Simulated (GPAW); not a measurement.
## C: what the settings do to the optical spectrum

Settings are changed, step by step, from a base run on C.

Program: GPAW 26.7.0. Level of theory: DFT, PBE, plane-wave PAW (GPAW data sets), scalar-relativistic, RPA, optical limit. Results are calculated unless marked as measured.

Report form: the programs' logs are mostly left out.

## 1. Starting point

It takes space group Fd-3m (No. 227, cubic). Conventional cell: a = 3.567 Å, b = 3.567 Å, c = 3.567 Å, α = 90.00°, β = 90.00°, γ = 90.00°. C has 4 C at 1.54 Å nearest.

As a file:

```cif
data_structure
_symmetry_space_group_name_H-M 'P 1'
_symmetry_Int_Tables_number 1
_cell_length_a 2.5221
_cell_length_b 2.5221
_cell_length_c 2.5221
_cell_angle_alpha 60.000
_cell_angle_beta 60.000
_cell_angle_gamma 60.000
_cell_volume 11.34
loop_
_atom_site_label
_atom_site_type_symbol
_atom_site_fract_x
_atom_site_fract_y
_atom_site_fract_z
_atom_site_occupancy
C1 C 0.75000 0.75000 0.75000 1
C2 C 0.50000 0.50000 0.50000 1
```

## 2. Bands for the response

The response needs many more empty bands than the density does.

This step: DFT, PBE, plane-wave PAW (GPAW data sets), scalar-relativistic, bands at fixed density (GPAW 26.7.0).

nscf.py reads:

```python
from ase.dft.bandgap import bandgap
from gpaw import GPAW, FermiDirac

calc = GPAW('gs.gpw').fixed_density(kpts={'size': (20, 20, 20), 'gamma': True}, nbands=20, convergence={'bands': 14},
                                    occupations=FermiDirac(0.001), txt='nscf.txt')
print('gap (eV)', bandgap(calc, output=None)[0])
print('direct gap (eV)', bandgap(calc, direct=True, output=None)[0])
print('top band over the Fermi level (eV)', min(calc.get_eigenvalues(kpt=k)[13] for k in range(len(calc.get_ibz_k_points()))) - calc.get_fermi_level())
calc.write('full.gpw', mode='all')
```

Launch:

```sh
> OMP_NUM_THREADS=1 python nscf.py
```

The job ended after 27 s (1 thread of Arm Neoverse V1, shared host; peak memory 0.17 GiB).

Numbers from this step:

```
gap on the k-mesh      : 4.138 eV
direct gap on the mesh : 5.599 eV
```

## 3. Dielectric function, RPA

Transitions between filled and empty bands, summed over the zone, give the optical response, so mesh, band count and broadening shape it.

The induced potential is part of this response.

This step: DFT, PBE, plane-wave PAW (GPAW data sets), scalar-relativistic, RPA, optical limit (GPAW 26.7.0).

df.py reads:

```python
from gpaw.response.df import DielectricFunction

df = DielectricFunction('full.gpw', frequencies={'type': 'nonlinear', 'domega0': 0.03, 'omega2': 8},
                        ecut=70,
                        eta=0.12,
                        nbands=14,
                        txt='df.txt')
for direction in ['x']:
    df.get_dielectric_function(xc='RPA', direction=direction, filename=f'df_{direction}.csv')
```

Launch:

```sh
> OMP_NUM_THREADS=1 python df.py
```

Elapsed: 4.9 s, on 1 thread; peak memory 0.17 GiB.

This step gave:

| Property | Result |
| --- | --- |
| electronic dielectric constant ε∞, mean over x, y and z (by symmetry where fewer were run) | 5.779 |
| main peak of Im epsilon, first axis | 11.54 eV |

Values under the direct gap are tails of Lorentzian lines. Im ε, E ∥ x against photon energy; read off at these points:

| photon energy (eV) | Im ε, E ∥ x |
| --- | --- |
| 0.00 | 0 |
| 0.50 | 0.00519 |
| 1.00 | 0.0106 |
| 1.50 | 0.0164 |
| 2.00 | 0.0229 |
| 2.50 | 0.0306 |
| 3.00 | 0.0399 |
| 3.50 | 0.0521 |
| 4.00 | 0.0692 |
| 4.50 | 0.0965 |
| 5.00 | 0.153 |
| 5.50 | 0.437 |
| 6.00 | 1.71 |
| 6.50 | 2.83 |
| 7.00 | 2.66 |
| 7.50 | 2.96 |
| 8.00 | 3.85 |
| 8.50 | 4.19 |
| 9.00 | 5.07 |
| 9.50 | 5.70 |
| 10.00 | 7.64 |
| 10.50 | 9.11 |
| 11.00 | 20.7 |
| 11.50 | 23.5 |
| 12.00 | 9.52 |
| 12.50 | 7.76 |
| 12.92 | 10.9 |
| 13.00 | 10.3 |
| 13.50 | 5.62 |

The most distinct maxima of the Im ε, E ∥ x lie at 11.56 and 12.92 eV, the highest at 11.6 eV. 

## 4. Scissors of 2 eV

The gap is opened by hand; the transitions move up and the static response falls.

df.py, as its differences from that of step 3:

```diff
@@ -6,2 +6,3 @@
                         nbands=14,
+                        eshift=2,
                         txt='df.txt')
```

Launch:

```sh
> OMP_NUM_THREADS=1 python df.py
```

Run time: 4.9 s. Hardware: 1 thread; peak memory 0.17 GiB.

This step gave:

* electronic dielectric constant ε∞, mean over x, y and z (by symmetry where fewer were run): 5.061
* main peak of Im epsilon, first axis: 13.52 eV

The Im ε has structure finer than the step of the table below, so its rows give means over 0.5 eV, whole bins alone (the curve runs from 0 to 14.0 eV). Peaks (eV: height): base run 11.56: 24.2, 12.92: 10.9; scissors of 2 eV 13.51: 24.0.

The runs together. The Im ε by photon energy; means over each step:

| photon energy (eV) | base run | scissors of 2 eV |
| --- | --- | --- |
| 0.5 | 0.00520 | 0.00294 |
| 1.0 | 0.0106 | 0.00594 |
| 1.5 | 0.0164 | 0.00909 |
| 2.0 | 0.0230 | 0.0125 |
| 2.5 | 0.0306 | 0.0161 |
| 3.0 | 0.0400 | 0.0203 |
| 3.5 | 0.0523 | 0.0251 |
| 4.0 | 0.0696 | 0.0307 |
| 4.5 | 0.0975 | 0.0376 |
| 5.0 | 0.158 | 0.0463 |
| 5.5 | 0.490 | 0.0580 |
| 6.0 | 1.62 | 0.0749 |
| 6.5 | 2.52 | 0.102 |
| 7.0 | 2.78 | 0.162 |
| 7.5 | 3.33 | 0.498 |
| 8.0 | 3.80 | 1.62 |
| 8.5 | 4.31 | 2.53 |
| 9.0 | 5.07 | 2.79 |
| 9.5 | 5.80 | 3.33 |
| 10.0 | 7.66 | 3.81 |
| 10.5 | 9.91 | 4.32 |
| 11.0 | 18.8 | 5.08 |
| 11.5 | 20.5 | 5.81 |
| 12.0 | 9.99 | 7.66 |
| 12.5 | 8.13 | 9.92 |
| 13.0 | 9.69 | 18.8 |
| 13.5 | 5.85 | 20.5 |

ε∞ goes from 5.78 to 5.06, at about the same cost with the bands' step included (this step alone took 4.9 s, against 4.9 s).

## 5. Scissors of 3 eV

A scissors shift moves all empty bands up rigidly, as a cheap stand-in for the quasiparticle correction.

df.py, as its differences from that of step 4:

```diff
@@ -6,3 +6,3 @@
                         nbands=14,
-                        eshift=2,
+                        eshift=3,
                         txt='df.txt')
```

Launch:

```sh
> OMP_NUM_THREADS=1 python df.py
```

Wall time 4.9 s (1 thread); peak memory 0.17 GiB.

Numbers from this step:

| Item | Value |
| --- | --- |
| electronic dielectric constant ε∞, mean over x, y and z (by symmetry where fewer were run) | 4.781 |

The runs together. Table of Im ε by photon energy; read off at these points:

| photon energy (eV) | base run | scissors of 3 eV |
| --- | --- | --- |
| 0.00 | 0 | 0 |
| 0.50 | 0.00519 | 0.00230 |
| 1.00 | 0.0106 | 0.00465 |
| 1.50 | 0.0164 | 0.00708 |
| 2.00 | 0.0229 | 0.00966 |
| 2.50 | 0.0306 | 0.0124 |
| 3.00 | 0.0399 | 0.0155 |
| 3.50 | 0.0521 | 0.0189 |
| 4.00 | 0.0692 | 0.0228 |
| 4.50 | 0.0965 | 0.0273 |
| 5.00 | 0.153 | 0.0328 |
| 5.50 | 0.437 | 0.0394 |
| 6.00 | 1.71 | 0.0480 |
| 6.50 | 2.83 | 0.0595 |
| 7.00 | 2.66 | 0.0760 |
| 7.50 | 2.96 | 0.103 |
| 8.00 | 3.85 | 0.159 |
| 8.50 | 4.19 | 0.446 |
| 9.00 | 5.07 | 1.71 |
| 9.50 | 5.70 | 2.81 |
| 10.00 | 7.64 | 2.67 |
| 10.50 | 9.11 | 3.05 |
| 11.00 | 20.7 | 3.84 |
| 11.50 | 23.5 | 4.21 |
| 12.00 | 9.52 | 5.06 |
| 12.50 | 7.76 | 5.71 |
| 12.92 | 10.9 | 6.70 |
| 13.00 | 10.3 | 7.63 |
| 13.50 | 5.62 | 9.18 |

ε∞ goes from 5.78 to 4.78, at about the same cost with the bands' step included (this step alone took 4.9 s, against 4.9 s).

## 6. ALDA kernel

ALDA on top of RPA lets exchange and correlation respond too.

This step: DFT, PBE, plane-wave PAW (GPAW data sets), scalar-relativistic, linear-response TDDFT with the ALDA kernel, optical limit (GPAW 26.7.0).

df.py reads:

```python
from gpaw.response.df import DielectricFunction

df = DielectricFunction('full.gpw', frequencies={'type': 'nonlinear', 'domega0': 0.03, 'omega2': 8},
                        ecut=70,
                        eta=0.12,
                        nbands=14,
                        txt='df.txt')
for direction in ['x']:
    df.get_dielectric_function(xc='ALDA', direction=direction, filename=f'df_{direction}.csv')
```

Launch:

```sh
> OMP_NUM_THREADS=1 python df.py
```

Run time: 5.3 s. Hardware: 1 thread; peak memory 0.2 GiB.

This step gave:

| Item | Value |
| --- | --- |
| electronic dielectric constant ε∞, mean over x, y and z (by symmetry where fewer were run) | 5.830 |
| main peak of Im epsilon, first axis | 11.53 eV |

The runs together. Table of Im ε by photon energy; read off at these points:

| photon energy (eV) | base run | ALDA kernel |
| --- | --- | --- |
| 0.00 | 0 | 0 |
| 0.50 | 0.00519 | 0.00528 |
| 1.00 | 0.0106 | 0.0108 |
| 1.50 | 0.0164 | 0.0167 |
| 2.00 | 0.0229 | 0.0233 |
| 2.50 | 0.0306 | 0.0311 |
| 3.00 | 0.0399 | 0.0406 |
| 3.50 | 0.0521 | 0.0530 |
| 4.00 | 0.0692 | 0.0705 |
| 4.50 | 0.0965 | 0.0983 |
| 5.00 | 0.153 | 0.156 |
| 5.50 | 0.437 | 0.447 |
| 6.00 | 1.71 | 1.75 |
| 6.50 | 2.83 | 2.89 |
| 7.00 | 2.66 | 2.72 |
| 7.50 | 2.96 | 3.03 |
| 8.00 | 3.85 | 3.94 |
| 8.50 | 4.19 | 4.28 |
| 9.00 | 5.07 | 5.18 |
| 9.50 | 5.70 | 5.83 |
| 10.00 | 7.64 | 7.83 |
| 10.50 | 9.11 | 9.32 |
| 11.00 | 20.7 | 21.1 |
| 11.50 | 23.5 | 23.6 |
| 12.00 | 9.52 | 9.48 |
| 12.50 | 7.76 | 7.80 |
| 12.92 | 10.9 | 10.8 |
| 13.00 | 10.3 | 10.3 |
| 13.50 | 5.62 | 5.61 |

ε∞ goes from 5.78 to 5.83 and the main peak stays at 11.5 eV, at about the same cost with the bands' step included (this step alone took 5.3 s, against 4.9 s).

## 7. ALDA kernel with scissors of 0.5 eV

df.py, as its differences from that of step 6:

```diff
@@ -6,2 +6,3 @@
                         nbands=14,
+                        eshift=0.5,
                         txt='df.txt')
```

Launch:

```sh
> OMP_NUM_THREADS=1 python df.py
```

Wall time 5.2 s (1 thread); peak memory 0.2 GiB.

Read-outs, printed or worked out from the files:

* electronic dielectric constant ε∞, mean over x, y and z (by symmetry where fewer were run): 5.622
* main peak of Im epsilon, first axis: 12.03 eV

The Im ε has structure finer than the step of the table below, so its rows give means over 0.5 eV, whole bins alone (the curve runs from 0 to 14.0 eV). Peaks (eV: height): base run 11.56: 24.2, 12.92: 10.9; ALDA kernel with scissors of 0.5 eV 12.02: 24.2, 13.43: 10.9.

The runs together. Im ε against photon energy; means over each step:

| photon energy (eV) | base run | ALDA kernel with scissors of 0.5 eV |
| --- | --- | --- |
| 0.5 | 0.00520 | 0.00452 |
| 1.0 | 0.0106 | 0.00919 |
| 1.5 | 0.0164 | 0.0142 |
| 2.0 | 0.0230 | 0.0197 |
| 2.5 | 0.0306 | 0.0260 |
| 3.0 | 0.0400 | 0.0335 |
| 3.5 | 0.0523 | 0.0428 |
| 4.0 | 0.0696 | 0.0551 |
| 4.5 | 0.0975 | 0.0726 |
| 5.0 | 0.158 | 0.101 |
| 5.5 | 0.490 | 0.162 |
| 6.0 | 1.62 | 0.502 |
| 6.5 | 2.52 | 1.66 |
| 7.0 | 2.78 | 2.58 |
| 7.5 | 3.33 | 2.85 |
| 8.0 | 3.80 | 3.41 |
| 8.5 | 4.31 | 3.89 |
| 9.0 | 5.07 | 4.41 |
| 9.5 | 5.80 | 5.19 |
| 10.0 | 7.66 | 5.92 |
| 10.5 | 9.91 | 7.84 |
| 11.0 | 18.8 | 10.1 |
| 11.5 | 20.5 | 19.2 |
| 12.0 | 9.99 | 20.6 |
| 12.5 | 8.13 | 9.94 |
| 13.0 | 9.69 | 8.18 |
| 13.5 | 5.85 | 9.64 |

ε∞ goes from 5.78 to 5.62 and the main peak goes from 11.5 to 12.0 eV, at about the same cost with the bands' step included (this step alone took 5.2 s, against 4.9 s). Kernel and scissors change together here, so their effects are mixed.

## 8. ALDA kernel with scissors of 1 eV

The adiabatic LDA kernel adds short-range exchange and correlation to the response; in crystals it binds no excitons.

df.py, as its differences from that of step 7:

```diff
@@ -6,3 +6,3 @@
                         nbands=14,
-                        eshift=0.5,
+                        eshift=1,
                         txt='df.txt')
```

Launch:

```sh
> OMP_NUM_THREADS=1 python df.py
```

Run time: 5.1 s. Hardware: 1 thread; peak memory 0.2 GiB.

This step gave:

| Quantity | Value |
| --- | --- |
| electronic dielectric constant ε∞, mean over x, y and z (by symmetry where fewer were run) | 5.433 |
| main peak of Im epsilon, first axis | 12.52 eV |

The Im ε has structure finer than the step of the table below, so its rows give means over 0.5 eV, whole bins alone (the curve runs from 0 to 14.0 eV). Peaks (eV: height): base run 11.56: 24.2, 12.92: 10.9; ALDA kernel with scissors of 1 eV 12.50: 24.0.

The runs together. Im ε against photon energy; means over each step:

| photon energy (eV) | base run | ALDA kernel with scissors of 1 eV |
| --- | --- | --- |
| 0.5 | 0.00520 | 0.00390 |
| 1.0 | 0.0106 | 0.00792 |
| 1.5 | 0.0164 | 0.0122 |
| 2.0 | 0.0230 | 0.0168 |
| 2.5 | 0.0306 | 0.0220 |
| 3.0 | 0.0400 | 0.0281 |
| 3.5 | 0.0523 | 0.0354 |
| 4.0 | 0.0696 | 0.0445 |
| 4.5 | 0.0975 | 0.0566 |
| 5.0 | 0.158 | 0.0740 |
| 5.5 | 0.490 | 0.102 |
| 6.0 | 1.62 | 0.164 |
| 6.5 | 2.52 | 0.504 |
| 7.0 | 2.78 | 1.66 |
| 7.5 | 3.33 | 2.59 |
| 8.0 | 3.80 | 2.85 |
| 8.5 | 4.31 | 3.41 |
| 9.0 | 5.07 | 3.89 |
| 9.5 | 5.80 | 4.40 |
| 10.0 | 7.66 | 5.19 |
| 10.5 | 9.91 | 5.92 |
| 11.0 | 18.8 | 7.84 |
| 11.5 | 20.5 | 10.2 |
| 12.0 | 9.99 | 19.2 |
| 12.5 | 8.13 | 20.6 |
| 13.0 | 9.69 | 9.90 |
| 13.5 | 5.85 | 8.20 |

ε∞ goes from 5.78 to 5.43 and the main peak goes from 11.5 to 12.5 eV, at about the same cost with the bands' step included (this step alone took 5.1 s, against 4.9 s). Kernel and scissors change together here, so their effects are mixed.

## 9. Cost and result

Times include the step that made the bands; memory is that of the last step alone.

Times are for 1 thread of Arm Neoverse V1, shared host. The runs compared:

| no. | run | electronic dielectric constant ε∞, mean over x, y and z (by symmetry where fewer were run) | time | memory (GiB) |
| --- | --- | --- | --- | --- |
| 1 | dielectric function, RPA | 5.779 | 32 s | 0.17 |
| 2 | scissors of 2 eV | 5.061 | 32 s | 0.17 |
| 3 | scissors of 3 eV | 4.781 | 32 s | 0.17 |
| 4 | ALDA kernel | 5.830 | 32 s | 0.2 |
| 5 | ALDA kernel with scissors of 0.5 eV | 5.622 | 32 s | 0.2 |
| 6 | ALDA kernel with scissors of 1 eV | 5.433 | 32 s | 0.2 |

## 10. Summary of results

| Quantity | Value |
| --- | --- |
| electronic dielectric constant ε∞, mean over x, y and z (by symmetry where fewer were run) (RPA) | 5.78 |
| main peak of Im epsilon, first axis | 11.5 eV |

In words: ε∞ moves most in “scissors of 3 eV” (-17 %), “scissors of 2 eV” (-12 %) and “ALDA kernel with scissors of 1 eV” (-6 %). It changes by under 1 % in “ALDA kernel”. On the mesh the gap is 4.14 eV and the least direct gap 5.60 eV, so on this mesh the band edges lie at different points. Across the runs of step 9 the electronic dielectric constant ε∞, mean over x, y and z (by symmetry where fewer were run) runs from 4.78 (scissors of 3 eV) to 5.83 (ALDA kernel). In the base spectrum excitons and phonon-assisted transitions are missing; PBE gaps are as a rule too small, which pulls the onset down and ε∞ up. The sum runs over mesh points, so small or evenly spaced maxima can still be ripples of the mesh.

[Machine, clock and banner lines and Python warnings are left out of the logs.]

[Logs are printed without paths, hosts, clocks, repeated set-up lines and the standing remarks that a program may print on its own settings, such as how far it seeks lower states.]

[Hosts, paths, dates, database ids (printed as entryN), source tags and the programs' standing remarks are cut or masked in the printed files.]
